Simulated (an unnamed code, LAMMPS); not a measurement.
**Glassy 40SiO2-28Al2O3-16Li2O-16SrO (mol %) (85 atoms): cost and accuracy of settings**

One fixed geometry of glassy 40SiO2-28Al2O3-16Li2O-16SrO (mol %) (85 atoms) is solved on a ladder of settings. A setting counts as converged where the r.m.s. difference of forces stays under 1 % of the r.m.s. force.

Method: Kohn-Sham DFT, PBE, PAW (set soft_2), plane waves, in the unnamed code.

Report form: the programs' logs are mostly left out.

## 1. The starting structure

The cell holds 85 atoms: 10 Si, 14 Al, 8 Li, 4 Sr and 49 O. Cell: a = 10.514 Å, b = 10.514 Å, c = 10.514 Å, α = 90.0°, β = 90.0°, γ = 90.0°. 85 atoms (10 Si, 14 Al, 8 Li, 4 Sr, 49 O) placed at random at 2.64 g/cm³, melted at 4000 K for 10 ps at fixed volume with the Morse and Coulomb pair potential with partial charges (Pedone, Malavasi, Menziani, Cormack and Segre, J. Phys. Chem. B 110, 11780 (2006)). Quenched from 4000 K to 300 K at 6 K/ps and fixed volume, held 5 ps, then minimised at fixed cell.

What the set-up can't give: The quench rate of 6 K/ps far exceeds what a furnace or splat quench reaches, so expect more defects and frozen-in strain than in a real sample. The network of bonds at the start is that of the classical potential that made the cell, and needn't be the one that DFT or experiment would give. Only the Γ point is sampled, in a cell whose shortest periodic width is 11 Å.

## 2. The classical run that made the cell

A classical potential makes the cell, at a small fraction of what the same run would cost in DFT.

This step: classical MD, Morse and Coulomb pair potential with partial charges (Pedone, Malavasi, Menziani, Cormack and Segre, J. Phys. Chem. B 110, 11780 (2006)) (LAMMPS 22 Jul 2025 - Update 4).

in.lmp reads:

```
# melt-quench of Si10Al14Li8Sr4O49
units metal
atom_style charge
boundary p p p
region box block 0 10.5141 0 10.5141 0 10.5141
create_box 5 box
mass 1 28.0850   # Si
mass 2 26.9815   # Al
mass 3 6.9400   # Li
mass 4 87.6200   # Sr
mass 5 15.9990   # O
create_atoms 1 random 10 433863 NULL overlap 1.5 maxtry 2000
create_atoms 2 random 14 433870 NULL overlap 1.5 maxtry 2000
create_atoms 3 random 8 433877 NULL overlap 1.5 maxtry 2000
create_atoms 4 random 4 433884 NULL overlap 1.5 maxtry 2000
create_atoms 5 random 49 433891 NULL overlap 1.5 maxtry 2000
pair_style hybrid/overlay pedone 5.5 coul/long 8.0
pair_coeff * * coul/long
pair_coeff 1 5 pedone 0.340554 2.006700 2.100000 1   # Si-O
pair_coeff 2 5 pedone 0.361581 1.900442 2.164818 0.9   # Al-O
pair_coeff 3 5 pedone 0.001114 3.429506 2.681360 1   # Li-O
pair_coeff 4 5 pedone 0.019623 1.886000 3.328330 3   # Sr-O
pair_coeff 5 5 pedone 0.042395 1.379316 3.618701 22   # O-O
set type 1 charge 2.4
set type 2 charge 1.8
set type 3 charge 0.6
set type 4 charge 1.2
set type 5 charge -1.2
kspace_style pppm 1.0e-4
neigh_modify delay 0 every 1 check yes
thermo_style custom step time temp pe press density
thermo_modify norm yes
timestep 0.002
thermo 100
# [... 18 lines left out ...]
thermo 1250
fix md all nvt temp 300 300 0.2
run 2500 post no
unfix md
thermo 100
min_style cg
minimize 0 1e-3 2000 20000
write_dump all custom glass.dump id type xs ys zs modify sort id
```

The run is started by

```bash
lmp -in in.lmp -log none -nocite
```

## 3. Plane-wave single point

The first run fixes the reference, at a cutoff of 420 eV.

input.yaml reads:

```yaml
crystal:
  lattice:
    - [10.5141, 0.0, 0.0]
    - [0.0, 10.5141, 0.0]
    - [0.0, 0.0, 10.5141]
  atoms:
    - { symbol: Si, position: [0.01023, 0.16602, 0.01133] }
    - { symbol: Si, position: [0.44158, 0.60963, 0.26874] }
    - { symbol: Si, position: [0.37954, 0.04164, 0.67663] }
    - { symbol: Si, position: [0.52698, 0.43947, 0.50261] }
    - { symbol: Si, position: [0.19658, 0.56935, 0.80602] }
    - { symbol: Si, position: [0.83696, 0.83209, 0.20058] }
    - { symbol: Si, position: [0.96303, 0.88795, 0.94376] }
    - { symbol: Si, position: [0.62581, 0.00223, 0.4949] }
[... 73 atom lines left out ...]
    - { symbol: O, position: [0.43017, 0.94513, 0.10743] }
    - { symbol: O, position: [0.95291, 0.83259, 0.08805] }
    - { symbol: O, position: [0.20748, 0.3954, 0.05287] }
    - { symbol: O, position: [0.8563, 0.43074, 0.25808] }
kpoints:
  mp_grid: { grid: [1, 1, 1] }
hamiltonian:
  xc: pbe
scf:
  occupations: { method: fixed }
output:
  forces: true
  stress: true
  populations: true
  dos:
    method: { smearing: { sigma: 0.15 } }
    de: 0.1
    projected: { site_lists: { Al: [Al], Li: [Li], O: [O], Si: [Si], Sr: [Sr] } }
  eigenvalues: true
  write_density: true
  write_potential: true
  volumetric_format: npy
  elf: true
```

The run is started by

```bash
dft run input.yaml --threads 4 --pin off --max-ram 8192MiB --backend cpu --events-out ev --progress --plain --runs-dir out
```

It took 14 s on 4 threads of Arm Neoverse V2, shared host; peak memory 1.3 GiB.

The program notes that the exchange-correlation potential is rough where the density is thin.

Numbers from this run:

```
free energy                                      : -57612.1318 eV
free energy per atom                             : -677.7898 eV/atom
SCF cycles                                       : 9
pressure                                         : 3.237 GPa
r.m.s. force component                           : 0.7676 eV/Å
longest force                                    : 3.342 eV/Å
Fermi energy                                     : 3.294 eV
gap (highest filled to lowest empty level) : 3.693 eV
spilling of the projection                       : 0.0113
```

The r.m.s. force component of 0.77 eV/Å and the pressure of 3.2 GPa set the scale for the differences below.

## 4. Cutoff 500 eV

A higher cutoff tests whether the basis of the reference is converged. It goes from 420 to 500 eV.

Edit input.yaml of step 3 so:

```diff
@@ -16,3 +16,3 @@
   stress: true
-  populations: true
+  populations: intrinsic
   dos:
@@ -22,5 +22,3 @@
   eigenvalues: true
-  write_density: true
-  write_potential: true
-  volumetric_format: npy
-  elf: true
+basis:
+  ecutwfc: "500 eV"
```

Wall time 16 s (4 threads); peak memory 1.7 GiB; 60 s of CPU time.

Forces differ from the reference by 0.5 meV/Å r.m.s., 0.065 % of their size, well within a tolerance of 1 %; the energy by -2.9 meV/atom.

## 5. Functional PBE0

PBE0 mixes in a quarter of exact exchange at all ranges.

This step: Kohn-Sham DFT, PBE0, PAW (set soft_2), plane waves (unnamed code).

input.yaml, the sections that differ from step 4:

```yaml
hamiltonian:
  xc: pbe0
output:
  forces: true
  stress: true
  populations: intrinsic
  dos:
    method: { smearing: { sigma: 0.08 } }
    de: 0.1
    projected: { site_lists: { Al: [Al], Li: [Li], O: [O], Si: [Si], Sr: [Sr] } }
  eigenvalues: true
# crystal, kpoints, scf: as in step 4
# basis: removed
```

Elapsed: 3 min, on 4 threads; peak memory 3.1 GiB.

The program notes that the exchange threshold is loose for the stress and the SCF threshold is loose for the stress.

Forces differ from the reference by 145 meV/Å r.m.s., 19 % of their size; the pressure by -4.0 GPa and the gap by +2.3 eV. It took 3 min and 16 cycles; the reference's time can't be set against it, since the two runs asked for unlike analyses.

## 6. Cutoff 600 eV

A higher cutoff tests whether the basis of the reference is converged. It goes from 420 to 600 eV.

This step: Kohn-Sham DFT, PBE, PAW (set soft_2), plane waves (unnamed code).

Edit input.yaml of step 5 so:

```diff
@@ -10,3 +10,3 @@
 hamiltonian:
-  xc: pbe0
+  xc: pbe
 scf:
@@ -22 +22,3 @@
   eigenvalues: true
+basis:
+  ecutwfc: "600 eV"
```

Elapsed: 20 s, on 4 threads; peak memory 2.2 GiB.

Forces differ from the reference by 0.44 meV/Å r.m.s., 0.058 % of their size, well within a tolerance of 1 %; the energy by -3.3 meV/atom. It took 20 s and 9 cycles; the reference's time can't be set against it, since the two runs asked for unlike analyses.

## 7. Functional LDA

LDA has no gradient correction and tends to overbind.

This step: Kohn-Sham DFT, LDA, PAW (set soft_2), plane waves (unnamed code).

input.yaml, the sections that differ from step 6:

```yaml
hamiltonian:
  xc: lda
output:
  forces: true
  stress: true
  populations: true
  dos:
    method: { smearing: { sigma: 0.15 } }
    de: 0.1
    projected: { site_lists: { Al: [Al], Li: [Li], O: [O], Si: [Si], Sr: [Sr] } }
  eigenvalues: true
# crystal, kpoints, scf: as in step 6
# basis: removed
```

Run time: 12 s. Hardware: 4 threads; peak memory 1.2 GiB; 46 s of CPU time.

Forces differ from the reference by 149 meV/Å r.m.s., 19 % of their size; the pressure by -6.4 GPa and the gap by -0.18 eV.

## 8. The ladder side by side

Differences are against the plane-wave reference (Kohn-Sham DFT, PBE, PAW (set soft_2), plane waves), whose r.m.s. force component is 0.768 eV/Å. Energies are set beside the reference only for runs with its functional, potentials and electron count. The program adds a Pulay correction for the finite basis to its stress, so pressure follows the cutoff otherwise than in a code without one. Times are for 4 threads of Arm Neoverse V2, shared host. The reference's time includes ELF and grids, which some other runs skip.

| run | Δ force, r.m.s. (meV/Å) | share of r.m.s. force (%) | Δ energy (meV/atom) | Δ pressure (GPa) | Δ gap (eV) | cycles | time | host memory (GiB) |
| --- | --- | --- | --- | --- | --- | --- | --- | --- |
| reference | - | - | - | - | - | 9 | 14 s | 1.3 |
| cutoff 500 eV | 0.5 | 0.0652 | -2.90 | 0.0097 | 6.0e-4 | 9 | 16 s | 1.7 |
| functional PBE0 | 145 | 18.9 | - | -4.01 | 2.35 | 16 | 3 min | 3.1 |
| cutoff 600 eV | 0.441 | 0.0575 | -3.31 | 0.0019 | 5.0e-4 | 9 | 20 s | 2.2 |
| functional LDA | 149 | 19.4 | - | -6.41 | -0.183 | 10 | 12 s | 1.2 |

## 9. What the reference run shows

With the settings judged, the reference run is read for its physics.

Neighbours are counted within 2.27 Å (O-Al), 2.08 Å (O-Si), 2.48 Å (O-Li), 3.27 Å (O-Sr).

Length of the force by element and coordination:

| element | coordination | atoms | mean length of the force (eV/Å) | spread | least | most |
| --- | --- | --- | --- | --- | --- | --- |
| Al | all | 14 | 0.899 | 0.302 | 0.478 | 1.55 |
| Li | all | 8 | 0.384 | 0.163 | 0.176 | 0.653 |
| Li | 3 | 5 | 0.442 | 0.170 | 0.236 | 0.653 |
| Li | 4 | 3 | 0.287 | 0.0857 | 0.176 | 0.385 |
| O | all | 49 | 1.39 | 0.640 | 0.360 | 3.34 |
| O | 2 | 12 | 1.16 | 0.523 | 0.360 | 2.38 |
| O | 3 | 25 | 1.27 | 0.58 | 0.385 | 3.34 |
| O | 4 | 10 | 1.86 | 0.693 | 0.407 | 2.67 |
| O | 5 | 2 | 1.81 | 0.101 | 1.71 | 1.91 |
| Si | all | 10 | 1.35 | 0.468 | 0.616 | 2.18 |
| Sr | all | 4 | 0.612 | 0.217 | 0.236 | 0.754 |
| Sr | 5 | 1 | 0.754 | 0 | 0.754 | 0.754 |
| Sr | 6 | 1 | 0.236 | 0 | 0.236 | 0.236 |
| Sr | 7 | 1 | 0.735 | 0 | 0.735 | 0.735 |
| Sr | 8 | 1 | 0.724 | 0 | 0.724 | 0.724 |

Löwdin charges by element and coordination (they lack the spilled electrons, 0.058 e an atom on average):

| element | coordination | atoms | mean charge (e) | spread | least | most |
| --- | --- | --- | --- | --- | --- | --- |
| Al | all | 14 | 1.31 | 0.0517 | 1.22 | 1.41 |
| Li | all | 8 | 0.807 | 0.0291 | 0.772 | 0.854 |
| Li | 3 | 5 | 0.794 | 0.0183 | 0.772 | 0.820 |
| Li | 4 | 3 | 0.827 | 0.0318 | 0.783 | 0.854 |
| O | all | 49 | -0.903 | 0.0786 | -1.13 | -0.808 |
| O | 2 | 12 | -0.851 | 0.0196 | -0.896 | -0.813 |
| O | 3 | 25 | -0.876 | 0.0447 | -1.01 | -0.808 |
| O | 4 | 10 | -0.988 | 0.0537 | -1.07 | -0.883 |
| O | 5 | 2 | -1.12 | 0.0019 | -1.13 | -1.12 |
| Si | all | 10 | 1.70 | 0.0223 | 1.67 | 1.73 |
| Sr | all | 4 | 1.85 | 0.0118 | 1.83 | 1.86 |
| Sr | 5 | 1 | 1.83 | 0 | 1.83 | 1.83 |
| Sr | 6 | 1 | 1.86 | 0 | 1.86 | 1.86 |
| Sr | 7 | 1 | 1.85 | 0 | 1.85 | 1.85 |
| Sr | 8 | 1 | 1.85 | 0 | 1.85 | 1.85 |

Density of states as counts of states in windows of 1 eV (from the Fermi level), total and the larger projections:

| from (eV) | to (eV) | total | O p | O s | Sr p |
| --- | --- | --- | --- | --- | --- |
| -18 | -17 | 40.5 | 0.3 | 31.5 | 0.4 |
| -17 | -16 | 25.5 | 0.1 | 17.2 | 4.0 |
| -16 | -15 | 24.5 | 0.2 | 5.8 | 17.4 |
| -15 | -14 | 2.6 | 0.0 | 0.7 | 1.7 |
| -14 | -9 | 0.0 | 0.0 | 0.0 | 0.0 |
| -9 | -8 | 4.8 | 3.2 | 0.3 | 0.0 |
| -8 | -7 | 8.8 | 6.1 | 0.5 | 0.0 |
| -7 | -6 | 12.5 | 9.4 | 0.4 | 0.0 |
| -6 | -5 | 25.4 | 19.7 | 0.5 | 0.0 |
| -5 | -4 | 32.7 | 26.1 | 0.9 | 0.0 |
| -4 | -3 | 42.8 | 36.1 | 1.0 | 0.0 |
| -3 | -2 | 57.1 | 51.8 | 0.7 | 0.1 |
| -2 | -1 | 64.1 | 60.3 | 0.4 | 0.1 |
| -1 | 0 | 44.2 | 42.5 | 0.1 | 0.0 |
| 0 | 1 | 1.6 | 1.5 | 0.0 | 0.0 |
| 1 | 3 | 0.0 | 0.0 | 0.0 | 0.0 |
| 3 | 4 | 2.0 | 0.0 | 0.4 | 0.0 |
| 4 | 5 | 3.2 | 0.2 | 0.3 | 0.0 |

With fixed occupations the program's Fermi level is the highest filled level; weight inside the gap is the broadening of levels at its edges.

Between -26 and -18 eV lie 29 more states.

The stored curve holds about 416 of the 440 electrons; the rest, give or take the few that broadening carries across the Fermi level, lie in deeper levels below its range.

The levels nearest the highest filled one (over half full), pooled over k-points and spins:

| level less the highest filled one (eV) | occupation |
| --- | --- |
| -0.277 | 2 |
| -0.261 | 2 |
| -0.241 | 2 |
| -0.190 | 2 |
| -0.0994 | 2 |
| 0 | 2 |
| 3.69 | 0 |
| 4.75 | 0 |
| 4.97 | 0 |
| 5.35 | 0 |
| 5.57 | 0 |
| 5.64 | 0 |

ELF in the bc plane at fractional x = 0.195, with atoms of Si and Al and Li and Sr and O within 0.2 Å of it. It is the smooth field of the valence electrons, not physical close to the nuclei.

Ten even steps from '_' (0.04 × 1e-1) to '@' (9.88 × 1e-1), each cell a mean:
```
____..==**####**::..++##**++::____..--==--..______::--==--..
____::++##%%%%%%++____......____..--++++++--____::++****++::
____..==########==__..::--::......--++++++--..__::==****++::
______..--====--....==####**++--__..::====::______..--==--..
__________________::**%%%%%%%%++..::__......________......__
__________________..++##%%%%##==..::==++==::..______________
________......____..--++##**==::--##%%%%##**==..____________
==::__________..::::....::::....++%%**==##%%++::______..--==
##++::______..--**##++::______..++####**####==..______--++##
####==..__..--##%%%%%%++::______::++######==..________--**##
##**==..__..++##%%%%##++::________..--==--..::--==::..::**##
++--..______--**####**==..____............--**####**--..::==
__..________..--==--::..______..::::..__..++##%%%%%%++______
____....______________________......____..==##%%%%##==______
--....__________..::==++==::______________::==++++--....::--
**--..________..==########==..______________......__..==####
**==....##**....**%%%%%%##++::....__________________::++####
**--__==@@@@--__++########++::::::..________________..--****
::..__..++==____::--==++==....::::..________==**++--..__::--
____________________..::............______==%%%%%%%%++..____
______..__________::==**##++::......____..##%%++==%%%%==____
________________::++######%%**::..______..##%%++==%%%%==____
__________..____::**%%**++####--__________==%%%%%%%%++..____
______::--====::..==%%%%##%%**::______..____::====::________
```
Columns run along b (10.5 Å), rows up along c (10.5 Å). Atoms in or near the plane, at fractional coordinates: Si at (0.57, 0.81), Si at (0.46, 0.18), Al at (0.95, 0.45), Li at (0.15, 0.27), Sr at (0.79, 0.12), O at (0.64, 0.66), O at (0.40, 0.05).

Electrostatic potential energy in the bc plane at fractional x = 0.195, with atoms of Si and Al and Li and Sr and O within 0.2 Å of it. With pseudopotentials it is smooth inside the atoms' cores, unlike the true potential.

Ten even steps from '0' (-44 eV) to '9' (9 eV), each cell a mean:
```
999998887678999999999999999999
999997676667999999999999999999
999998776668998765789999999999
999999988888887410268999889999
888999999997446300048999889999
888999999998557510268999999999
999999998888899876447999999999
999999998778999996102899999999
999999988778999997213899999999
899999986578999999867899999998
899999985579999999988899999988
789999998899999999988899898666
679999999999999999999997687677
678999999999999999999998886677
689999999999999999999999998666
899888999998999999999999999888
998645799965899999999999999999
998523699976765789999999999999
999756899997400269999887778999
999988999997200058998741137899
999999999997511379998600004799
999999999973247889998600005799
999999999951038999998742147899
999999998873369999999887788999
```
Columns run along b (10.5 Å; values clipped at the 3rd and 97th percentile), rows up along c (10.5 Å). Atoms in or near the plane, at fractional coordinates: Si at (0.57, 0.81), Si at (0.46, 0.18), Al at (0.95, 0.45), Li at (0.15, 0.27), Sr at (0.79, 0.12), O at (0.64, 0.66), O at (0.40, 0.05).

Mean Löwdin charges: Al +1.31, Li +0.81, O -0.90, Si +1.70, Sr +1.85 e (they miss 1.1 % of the electrons, so they add up to more than the cell's charge).

(Part 1 of 2 ends here.)

[Logs are printed without paths, hosts, clocks, repeated set-up lines and the standing remarks that a program may print on its own settings, such as how far it seeks lower states.]

[Hosts, paths, dates, database ids (printed as entryN), source tags and the programs' standing remarks are cut or masked in the printed files.]
